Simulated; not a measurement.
Entries from a set of simulations; values are calculated unless marked as measured.

```xyz
8
Lattice="6.864 0.000 0.000 0.000 3.775 0.000 0.000 0.000 5.226" Properties=species:S:1:pos:R:3 pbc="T T T" subject="HfSi (Pnma): relaxation for a chemical potential" method="plane-wave PAW DFT, r2SCAN; relaxation of a reference phase for chemical potentials; PAW set soft_1" program="unnamed code" settings="cutoff 500 eV, 6×10×8 k-mesh, smearing width 0.05 eV, PAW set soft 1" cost="1 run, 3.6 min in all on 4 threads of Arm Neoverse V1, shared host (the runs of this entry)" formation_energy_from_hf_hcp_and_si_diamond="-0.856 eV/atom" volume_per_atom_start_and_end="16.88 and 16.93 Å³" cell_vectors_at_the_end_lengths="6.864, 3.775, 5.226 Å"
Hf    4.637    0.944    1.954
Hf    2.227    2.831    3.272
Hf    5.659    2.831    4.567
Hf    1.205    0.944    0.659
Si    3.726    0.944    4.499
Si    3.138    2.831    0.726
Si    6.570    2.831    1.886
Si    0.294    0.944    3.339
```

[Logs are printed without paths, hosts, clocks, repeated set-up lines and the standing remarks that a program may print on its own settings, such as how far it seeks lower states.]

[Hosts, paths, dates, database ids (printed as entryN), source tags and the programs' standing remarks are cut or masked in the printed files.]
